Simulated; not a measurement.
## Cu2Se, mode at q = (0, -0.5, -0.5) of 64.0i cm⁻¹, pattern of space group no. 59: energy from the parent against largest atomic shift, fitted and tested on a withheld row

System: Cu2Se, mode at q = (0, -0.5, -0.5) of 64.0i cm⁻¹, pattern of space group no. 59, 4 Cu and 2 Se in the cell. Cell as run: a = 4.043, b = 4.043, c = 5.718 Å, angles 90.0, 90.0, 90.0°, 6 atoms. From the study “Cu2Se (Fm-3m): a soft mode frozen in”.

Method: DFT PBEsol, scalar-relativistic, plane waves, PAW; PAW set soft_1. Settings shared by all rows: cutoff 420 eV, Methfessel-Paxton occupations, smearing width 0.2 eV. Each path keeps the symmetry of its pattern, so a lower phase may lie along a pattern not tried.

The table, with one value held back:

| largest atomic shift (Å) | energy from the parent (meV/atom) |
| --- | --- |
| 0 | 0.00 |
| 0.04 | -0.76 |
| 0.08 | -2.90 |
| 0.14 | -7.80 |
| 0.22 | -13.54 |
| 0.32 | -8.77 |
| 0.45 | ? |

Choose a law, fit it, and give the withheld energy from the parent (largest atomic shift = 0.45 Å).

**Law.** Measured from the parent, where it is zero, the energy is expanded in even powers of the amplitude, as for a mode whose two signs are alike. In symbols, E = c2 u² + c4 u⁴ + c6 u⁶, with energy from the parent in meV/atom.

**Fit.** Least squares on 5 rows gives c2 = -483.493, c4 = 4499.1 and c6 = -5994.6.

| largest atomic shift (Å) | computed | fit | computed − fit |
| --- | --- | --- | --- |
| 0.04 | -0.76 | -0.762 | 0.002 |
| 0.08 | -2.90 | -2.912 | 0.012 |
| 0.14 | -7.80 | -7.793 | -0.007 |
| 0.22 | -13.54 | -13.541 | 0.001 |
| 0.32 | -8.77 | -8.770 | 0.000 |

The quadratic term is negative, so the parent is unstable along this mode; the fit's minimum lies at u = 0.247 Å, 14.1 meV/atom down.

**Prediction.** At largest atomic shift = 0.45 Å the law predicts 36.806 meV/atom. The computed value is 40.88 meV/atom, 4.074 above the prediction (11.1 % of it). The row lies beyond the fitted rows, so this is an extrapolation. The miss is 670 times the rms residual of the fit, 0.006.

So the prediction fails: the law follows the fitted rows but not this one.

Measured cost of this study's runs, whether or not they are used above (PBEsol, Cu2Se, cutoff 420 eV), all on 4 threads of Arm Neoverse V1, shared host:

| run | atoms | k-mesh | q-mesh | runs | wall time |
| --- | --- | --- | --- | --- | --- |
| SCF | 3 | 6×6×6 | – | 1 | 1.2 s |
| cell relaxation | 3 | 12×12×12 | – | 2 | 4.2 to 9.5 s each |
| DFPT phonons | 3 | 12×12×12 | – | 1 | 25 s |
| DFPT phonons | 3 | 12×12×12 | 4×4×4 | 3 | 14 to 15 min each |
| SCF | 3 | 12×12×12 | – | 2 | 1.9 to 2 s each |
| SCF | 6 | 10×10×6 | – | 7 | 9.7 to 24 s each |

[Hosts, paths, dates, database ids (printed as entryN), source tags and the programs' standing remarks are cut or masked in the printed files.]
